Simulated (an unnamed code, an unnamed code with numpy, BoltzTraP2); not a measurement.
# NaCoO2: band edges, effective masses and transport, part 3 of 4

How do electrons and holes move in NaCoO2? Find the band edges, their curvature and the transport coefficients against doping.

unnamed code; DFT PBEsol, scalar-relativistic, plane waves, PAW.

So far, gap on the ground-state mesh (eV): step 2 (a first look on a coarse mesh) 0.731; step 3 (rough relaxation) 1.00; step 4 (relaxing the structure) 0.907; step 5 (tight relaxation) 0.906; step 6 (bands over the whole zone) 0.907. The relaxed cell has a = 2.860, c = 5.327 Å (conventional setting).

### 8. Locating the extrema

input.yaml reads:

```yaml
crystal:
  lattice:
    - [2.8603227431, 2.743e-07, 0.0]
    - [-1.4301616091, 2.4771120214, 0.0]
    - [0.0, 0.0, 5.3270592063]
  atoms:
    - { symbol: Na, position: [0.0, 0.0, 0.5] }
    - { symbol: Co, position: [0.0, 0.0, 0.0] }
    - { symbol: O, position: [0.3333333333, 0.6666666667, 0.1850604955] }
    - { symbol: O, position: [0.6666666667, 0.3333333333, 0.8149395045] }
kpoints:
  mp_grid: { grid: [12, 12, 6] }
hamiltonian:
  xc: pbesol
scf:
  occupations: { method: gaussian, width: 0.01 }
  n_extra_bands: 10
output:
  eigenvalues: true
  eigenstates:
    kpoints:
      - [0.0, 0.264878599, 0.332951234]
      - [0.008949036, 0.26040408, 0.332951234]
      - [1.0e-09, 0.272628691, 0.332951234]
      - [0.0, 0.264878599, 0.349617901]
      - [0.006327925, 0.267194779, 0.332951234]
      - [0.006327924, 0.256234493, 0.332951234]
      - [0.006327924, 0.261714636, 0.344736347]
      - [0.006327924, 0.261714636, 0.321166121]
      [... 49 more points cut here ...]
checkpoint:
  read: start.run
  write: ck
  compress: false
  write_wavefunctions: false
  write_every: 100000
```

Started as:

```
$ dft run input.yaml --threads 2 --pin off --max-ram 5120MiB --backend cpu --events-out ev --progress --plain --runs-dir out
```

Numbers of over 12 decimals in the logs are rounded to 6 here.

The log of the run:

```text
[...]
Crystal: 4 atoms, lattice volume = 37.744 Å³
Basis set: ecut = 420 eV, 737 PW (Γ)
Bands: 29, of which v1, the nominal top of the filled ones, is band 19 counted from 1 (18 counted from 0)
Symmetry: 12 space group operations
[...]
k-points: 100 of 864
[...]
--- Band table (eV; the first three rows and the last of 100) ---
  k-point 0: bands = [... 15 lower, 8.6866, 9.7432, 9.7432, 10.5490, 12.9835, 12.9835, 14.2522, 18.9071, ... 6 higher]
  k-point 1: bands = [... 15 lower, 8.6756, 9.7438, 9.7438, 10.6344, 12.9927, 12.9927, 14.5589, 18.7487, ... 6 higher]
  k-point 2: bands = [... 15 lower, 8.6543, 9.7451, 9.7451, 10.7543, 13.0111, 13.0111, 15.2900, 18.2140, ... 6 higher]
  k-point 99: bands = [... 15 lower, 6.6803, 9.9867, 10.6732, 10.6732, 12.4189, 12.4189, 19.3932, 19.3932, ... 6 higher]
[key lines of the parts left out:]
SCF converged after 2 iterations
Free energy (F): -7690.700359 eV
Fermi energy:    11.365820 eV
```

Elapsed: 2.5 s, on 2 threads of Intel Xeon Platinum 8488C (Sapphire Rapids), shared host; peak memory 0.43 GiB.

### 9. Effective masses

The curvature is taken from levels at small steps around each extremum, in 13 directions and at two step lengths.

input.yaml, the sections that differ from step 8:

```yaml
output:
  eigenvalues: true
  eigenstates:
    kpoints:
      - [0.0, 0.265082821, 0.333041508]
      - [0.003641876, 0.263261883, 0.333041508]
      - [0.0, 0.268236778, 0.333041508]
      - [0.0, 0.265082821, 0.33982413]
      - [0.002575195, 0.266025408, 0.333041508]
      - [0.002575195, 0.261565039, 0.333041508]
      - [0.002575195, 0.263795224, 0.337837546]
      - [0.002575195, 0.263795224, 0.328245469]
      [... 151 more points cut here ...]
# crystal, kpoints, hamiltonian, scf, checkpoint: as in step 8
```

The log of the run:

```text
[...]
Crystal: 4 atoms, lattice volume = 37.744 Å³
Basis set: ecut = 420 eV, 737 PW (Γ)
Bands: 29, of which v1, the nominal top of the filled ones, is band 19 counted from 1 (18 counted from 0)
Symmetry: 12 space group operations
[...]
k-points: 100 of 864
[...]
SCF iter   2: F=-7690.700359 eV  HF=-7690.700359 eV  |F-HF|=8.99e-10  |Δ(HF+E_count)|=   1.70e-8  Δρ=1.75e-6  dr2=4.07e-10  ethr=7.13e-12  ⟨swp⟩=3.9  Hψ=8415  notcnv=0
SCF 1 converged in 2 iterations: F = -7690.700359 eV  dr2 = 4.07e-10
[...]
SCF converged after 2 iterations
Free energy (F): -7690.700359 eV
[...]
Internal energy: -7690.700359 eV  (E = F + TS)
E sigma→0 (E₀):  -7690.700359 eV
Fermi energy:    11.365820 eV
[...]
--- Band table (eV; the first three rows and the last of 100) ---
  k-point 0: bands = [... 15 lower, 8.6866, 9.7432, 9.7432, 10.5490, 12.9835, 12.9835, 14.2522, 18.9071, ... 6 higher]
  k-point 1: bands = [... 15 lower, 8.6756, 9.7438, 9.7438, 10.6344, 12.9927, 12.9927, 14.5589, 18.7487, ... 6 higher]
  k-point 2: bands = [... 15 lower, 8.6543, 9.7451, 9.7451, 10.7543, 13.0111, 13.0111, 15.2900, 18.2140, ... 6 higher]
  k-point 99: bands = [... 15 lower, 6.6803, 9.9867, 10.6732, 10.6732, 12.4189, 12.4189, 19.3932, 19.3932, ... 6 higher]
```

Run time: 3.5 s. Hardware: 2 threads; peak memory 0.43 GiB; 6.8 s of CPU time.

This step gave:

| Property | Result |
| --- | --- |
| gap | 0.89 eV |
| least direct gap at the extrema | 0.938 eV |

Principal masses from central differences at 0.008 and 0.03 1/Å; none where several bands meet, where no mass tensor could be fitted or where the gap at the point is too small for a parabola; further search points (duplicates, points on the flank of a listed extremum, points without a mass tensor) are left out. Band extrema:

```csv
band,point,k1,k2,k3,valleys in the zone,degeneracy,E - E_VBM (eV),direct gap there (eV),m1 (m_e),m2 (m_e),m3 (m_e),DOS mass of one valley (m_e),conductivity mass (m_e),non-parabolicity (1/eV)
conduction,"(0,0.27,0.33)",0,0.2651,0.333,6,1,0.89,0.938,0.626,1.3,1.37,1.04,0.97,-
valence,"(0,0.19,0.44)",0,0.1859,0.4376,6,1,0,1.146,1.75,4.48,12.3,4.59,3.43,-
```

Cartesian directions of the cell. Directional masses, by row:

```csv
band,point,branch from the edge,offset from the edge (eV),m along 100 (m_e),m along 010 (m_e),m along 001 (m_e),m along 110 (m_e),m along 101 (m_e),m along 011 (m_e),m along 111 (m_e)
conduction,"(0,0.27,0.33)",1,0,1.37,0.633,1.28,0.866,1.32,0.771,0.902
valence,"(0,0.19,0.44)",1,0,12.1,2.51,2.55,4.18,4.19,1.75,2.45
```

The refined gap is 0.890 eV, 16 meV under the value on the ground-state mesh, which misses an extremum.

### 10. Boltzmann transport at constant relaxation time

The bands are interpolated by star functions and summed on a fine mesh. With rigid bands and one relaxation time τ, the Seebeck coefficient is free of τ and the conductivities scale with it.

This step: DFT PBEsol, scalar-relativistic, plane waves, PAW (unnamed code with numpy post-processing).

Numbers from this step:

| Quantity | Value |
| --- | --- |
| hole density-of-states mass at 300 K | 13.6 m_e, all valleys |
| electron density-of-states mass at 300 K | 3.63 m_e, all valleys; rough where light |
| gap used | 0.89 eV |

Rigid bands, constant relaxation time; rows that the mesh does not resolve are left out; y agrees with x. Transport, by row, the first 40 of 48 rows:

```csv
T (K),"doping (cm^-3, + holes)",mu - E_VBM (eV),S x (uV/K),S z (uV/K),sigma/tau x (1/(Ω m s)),sigma/tau z (1/(Ω m s)),kappa_e/tau x (W/(m K s)),kappa_e/tau z (W/(m K s)),S² sigma/tau x (W/(m K² s)),S² sigma/tau z (W/(m K² s)),"R_H, B along z (cm³/C)",Lorenz number (1e-8 V²/K²),conductivity mass (m_e),minority/majority carriers,mean S with tau ~ 1/DOS (uV/K)
300,-1.00e21,0.9787,-103.7,-101,2.70e19,1.71e19,1.70e14,1.07e14,2.90e11,1.74e11,-0.00527,2.11,1.19,4.60e-17,-59.3
300,-3.00e20,0.9185,-181.3,-178.4,8.60e18,5.57e18,5.04e13,3.20e13,2.83e11,1.77e11,-0.0178,1.94,1.11,1.60e-15,-131.7
300,-1.00e20,0.8807,-266.6,-263.9,2.92e18,1.90e18,1.65e13,1.05e13,2.08e11,1.33e11,-0.0537,1.87,1.09,2.00e-14,-214.2
300,-3.00e19,0.8461,-366.9,-364.2,8.84e17,5.77e17,4.90e12,3.13e12,1.19e11,7.65e10,-0.179,1.84,1.08,2.60e-13,-313.1
300,-1.00e19,0.8167,-460.5,-457.8,2.95e17,1.93e17,1.63e12,1.04e12,6.26e10,4.04e10,-0.538,1.83,1.08,2.40e-12,-406.3
300,-3.00e18,0.7852,-563.9,-561.2,8.86e16,5.79e16,4.89e11,3.12e11,2.82e10,1.82e10,-1.79,1.83,1.08,2.70e-11,-509.5
300,-1.00e18,0.7567,-658.5,-655.8,2.96e16,1.93e16,1.63e11,1.04e11,1.28e10,8.30e9,-5.38,1.83,1.08,2.40e-10,-604
300,-1.00e17,0.6972,-856.8,-854.2,2.96e15,1.93e15,1.63e10,1.04e10,2.17e9,1.41e9,-53.8,1.83,1.08,2.40e-8,-802.4
300,1.00e17,0.244,991.7,987,5.58e14,9.13e14,2.53e9,3.57e9,5.48e8,8.89e8,28.7,1.42,4.17,2.40e-8,967.3
300,1.00e18,0.1845,793.3,788.6,5.58e15,9.13e15,2.53e10,3.57e10,3.51e9,5.68e9,2.87,1.42,4.17,2.40e-10,768.9
300,3.00e18,0.1561,698.6,693.9,1.67e16,2.74e16,7.59e10,1.07e11,8.16e9,1.32e10,0.956,1.42,4.17,2.70e-11,674.2
300,1.00e19,0.1249,594.9,590.2,5.57e16,9.12e16,2.53e11,3.57e11,1.97e10,3.18e10,0.287,1.42,4.17,2.40e-12,570.5
300,3.00e19,0.0963,500.3,495.5,1.67e17,2.74e17,7.60e11,1.07e12,4.18e10,6.72e10,0.0957,1.42,4.17,2.70e-13,475.8
300,1.00e20,0.0646,396.7,391.8,5.56e17,9.09e17,2.55e12,3.58e12,8.74e10,1.40e11,0.0288,1.43,4.18,2.40e-14,372.1
300,3.00e20,0.0344,302.7,297.4,1.66e18,2.71e18,7.74e12,1.08e13,1.52e11,2.39e11,0.00969,1.46,4.21,2.40e-15,277.5
300,1.00e21,-0.003,201.6,194.8,5.38e18,8.77e18,2.69e13,3.71e13,2.19e11,3.33e11,0.00301,1.55,4.33,1.70e-16,174.2
600,-1.00e21,0.9481,-176.3,-170.7,2.40e19,1.50e19,2.67e14,1.54e14,7.46e11,4.36e11,-0.0051,1.82,1.34,3.70e-8,-114.6
600,-3.00e20,0.8674,-268.7,-263.5,7.60e18,4.79e18,8.12e13,4.78e13,5.48e11,3.33e11,-0.0174,1.75,1.27,5.90e-7,-206
600,-1.00e20,0.8049,-359.8,-354.7,2.57e18,1.63e18,2.71e13,1.61e13,3.33e11,2.05e11,-0.0525,1.73,1.25,6.00e-6,-296.7
600,-3.00e19,0.7406,-462.2,-457.2,7.76e17,4.92e17,8.16e12,4.85e12,1.66e11,1.03e11,-0.175,1.73,1.24,6.90e-5,-398.9
600,-1.00e19,0.6832,-556.3,-551,2.59e17,1.64e17,2.77e12,1.69e12,8.02e10,5.00e10,-0.526,1.77,1.24,6.30e-4,-493
600,-3.00e18,0.6211,-657.5,-649.8,7.84e16,4.98e16,1.01e12,7.48e11,3.39e10,2.10e10,-1.74,2.23,1.24,0.0069,-595.6
600,-1.00e18,0.5668,-732.8,-706.7,2.77e16,1.78e16,8.13e11,9.04e11,1.49e10,8.89e9,-4.88,5.76,-,0.056,-681.8
600,-1.00e17,0.5026,-671.6,-480.1,8.81e15,6.31e15,1.74e12,2.12e12,3.97e9,1.45e9,-13.8,39,-,0.67,-740
600,1.00e17,0.4822,-525.9,-226.6,6.64e15,5.29e15,2.25e12,2.51e12,1.84e9,2.72e8,-16.1,62.9,-,0.67,-713.9
600,1.00e18,0.4179,392.6,606.5,6.03e15,7.54e15,2.46e12,1.77e12,9.30e8,2.77e9,-4.05,56.8,-,0.056,-139
600,3.00e18,0.3638,704.3,721.6,1.33e16,1.91e16,1.20e12,7.78e11,6.62e9,9.92e9,0.599,11.6,5.58,0.0069,503.3
600,1.00e19,0.3018,669.7,648.5,4.26e16,6.21e16,6.84e11,5.13e11,1.91e10,2.61e10,0.318,2.13,5.75,6.30e-4,603.4
600,3.00e19,0.2449,581.5,556.6,1.27e17,1.86e17,1.14e12,9.77e11,4.30e10,5.75e10,0.11,1.23,5.77,7.00e-5,529.6
600,1.00e20,0.1823,478.7,453.2,4.22e17,6.16e17,3.45e12,3.04e12,9.68e10,1.27e11,0.0333,1.13,5.79,6.20e-6,428.2
600,3.00e20,0.1244,384.6,358.7,1.26e18,1.83e18,1.02e13,9.00e12,1.86e11,2.35e11,0.0111,1.13,5.83,6.80e-7,333.7
600,1.00e21,0.0584,282.8,255.3,4.10e18,5.88e18,3.38e13,2.93e13,3.28e11,3.84e11,0.00337,1.15,6,5.70e-8,229.8
900,-1.00e21,0.8969,-227.6,-214.4,2.05e19,1.24e19,3.06e14,1.46e14,1.06e12,5.68e11,-0.00491,1.58,1.58,6.40e-5,-157.7
900,-3.00e20,0.7911,-324.7,-312.6,6.45e18,3.93e18,9.55e13,4.76e13,6.80e11,3.84e11,-0.0168,1.57,1.51,8.40e-4,-255.1
900,-1.00e20,0.7027,-415.5,-402.4,2.20e18,1.34e18,3.60e13,2.05e13,3.79e11,2.18e11,-0.0504,1.79,1.49,0.0078,-346.9
900,-3.00e19,0.6135,-499,-473.4,7.18e17,4.44e17,2.34e13,2.00e13,1.79e11,9.96e10,-0.154,3.94,-,0.076,-440.1
900,-1.00e19,0.5548,-513.6,-445.4,3.52e17,2.26e17,3.17e13,3.18e13,9.28e10,4.48e10,-0.301,11.4,-,0.35,-490.3
900,-3.00e18,0.5265,-481.8,-369.1,2.57e17,1.73e17,4.01e13,4.02e13,5.97e10,2.35e10,-0.389,19.5,-,0.72,-502.3
900,-1.00e18,0.5179,-463.3,-333.9,2.36e17,1.62e17,4.31e13,4.28e13,5.06e10,1.80e10,-0.414,22.7,-,0.89,-502.8
900,-1.00e17,0.514,-453.3,-316,2.27e17,1.57e17,4.46e13,4.39e13,4.66e10,1.57e10,-0.424,24.2,-,0.99,-502.4
```

Mean of the diagonal. The Seebeck coefficient by p-type doping:

```csv
p-type doping (cm^-3),300 K (μV/K),600 K (μV/K),900 K (μV/K)
1.0e17,990,-426,-404
1.0e18,792,464,-390
3.0e18,697,710,-355
1.0e19,593,663,-198
3.0e19,499,573,207
1.0e20,395,470,455
3.0e20,301,376,413
1.0e21,199,274,316
```

The density of states has structure finer than the step of the table below, so its rows give means over 0.1 eV, whole bins alone (the curve runs from -1.5 to 2.38 eV). Peaks (eV: height): -0.92: 11.1, -0.42: 11.8, -0.22: 14.7, 1.58: 10.5, 1.86: 5.95.

Density of states against energy, zero at the valence-band maximum; means over each step:

energy (eV), density of states (states/eV/cell) and a bar:
```
     -1.3        0.0 
     -1.2        0.4 #
     -1.1        2.5 #######
     -1.0        4.8 #############
     -0.9        8.3 ######################
     -0.8        5.1 #############
     -0.7        0.9 ##
     -0.6        1.6 ####
     -0.5        7.3 ###################
     -0.4        7.6 ####################
     -0.3        6.0 ################
     -0.2       11.5 ##############################
     -0.1        3.0 ########
      0.0        0.9 ##
      0.1        0.0 
      0.2        0.0 
      0.3        0.0 
      0.4        0.0 
      0.5        0.0 
      0.6        0.0 
      0.7        0.0 
      0.8        0.0 
      0.9        0.2 
      1.0        0.7 ##
      1.1        1.3 ####
      1.2        2.0 #####
      1.3        4.1 ###########
      1.4        4.8 #############
      1.5        5.8 ###############
      1.6        7.2 ###################
      1.7        3.1 ########
      1.8        3.8 ##########
      1.9        4.6 ############
      2.0        1.9 #####
      2.1        0.4 #
      2.2        0.0
```

The hot, lightly doped rows show conduction by both carriers. Its onset is set by the gap, which a semilocal level does not get right.

Settings: bands on 18×18×10 points, 1868 star functions (5 a point), sums on 105×105×48; no shift of the gap.

The thermal density-of-states mass of electrons, 3.6 mₑ, agrees with 3.4 mₑ from the curvature and the valley count.

(Continued in part 4 of 4.)

[Launcher and loader lines and one remark on files are left out of these logs.]

[Logs are printed without paths, hosts, clocks, repeated set-up lines and the standing remarks that a program may print on its own settings, such as how far it seeks lower states.]

[Hosts, paths, dates, database ids (printed as entryN), source tags and the programs' standing remarks are cut or masked in the printed files.]
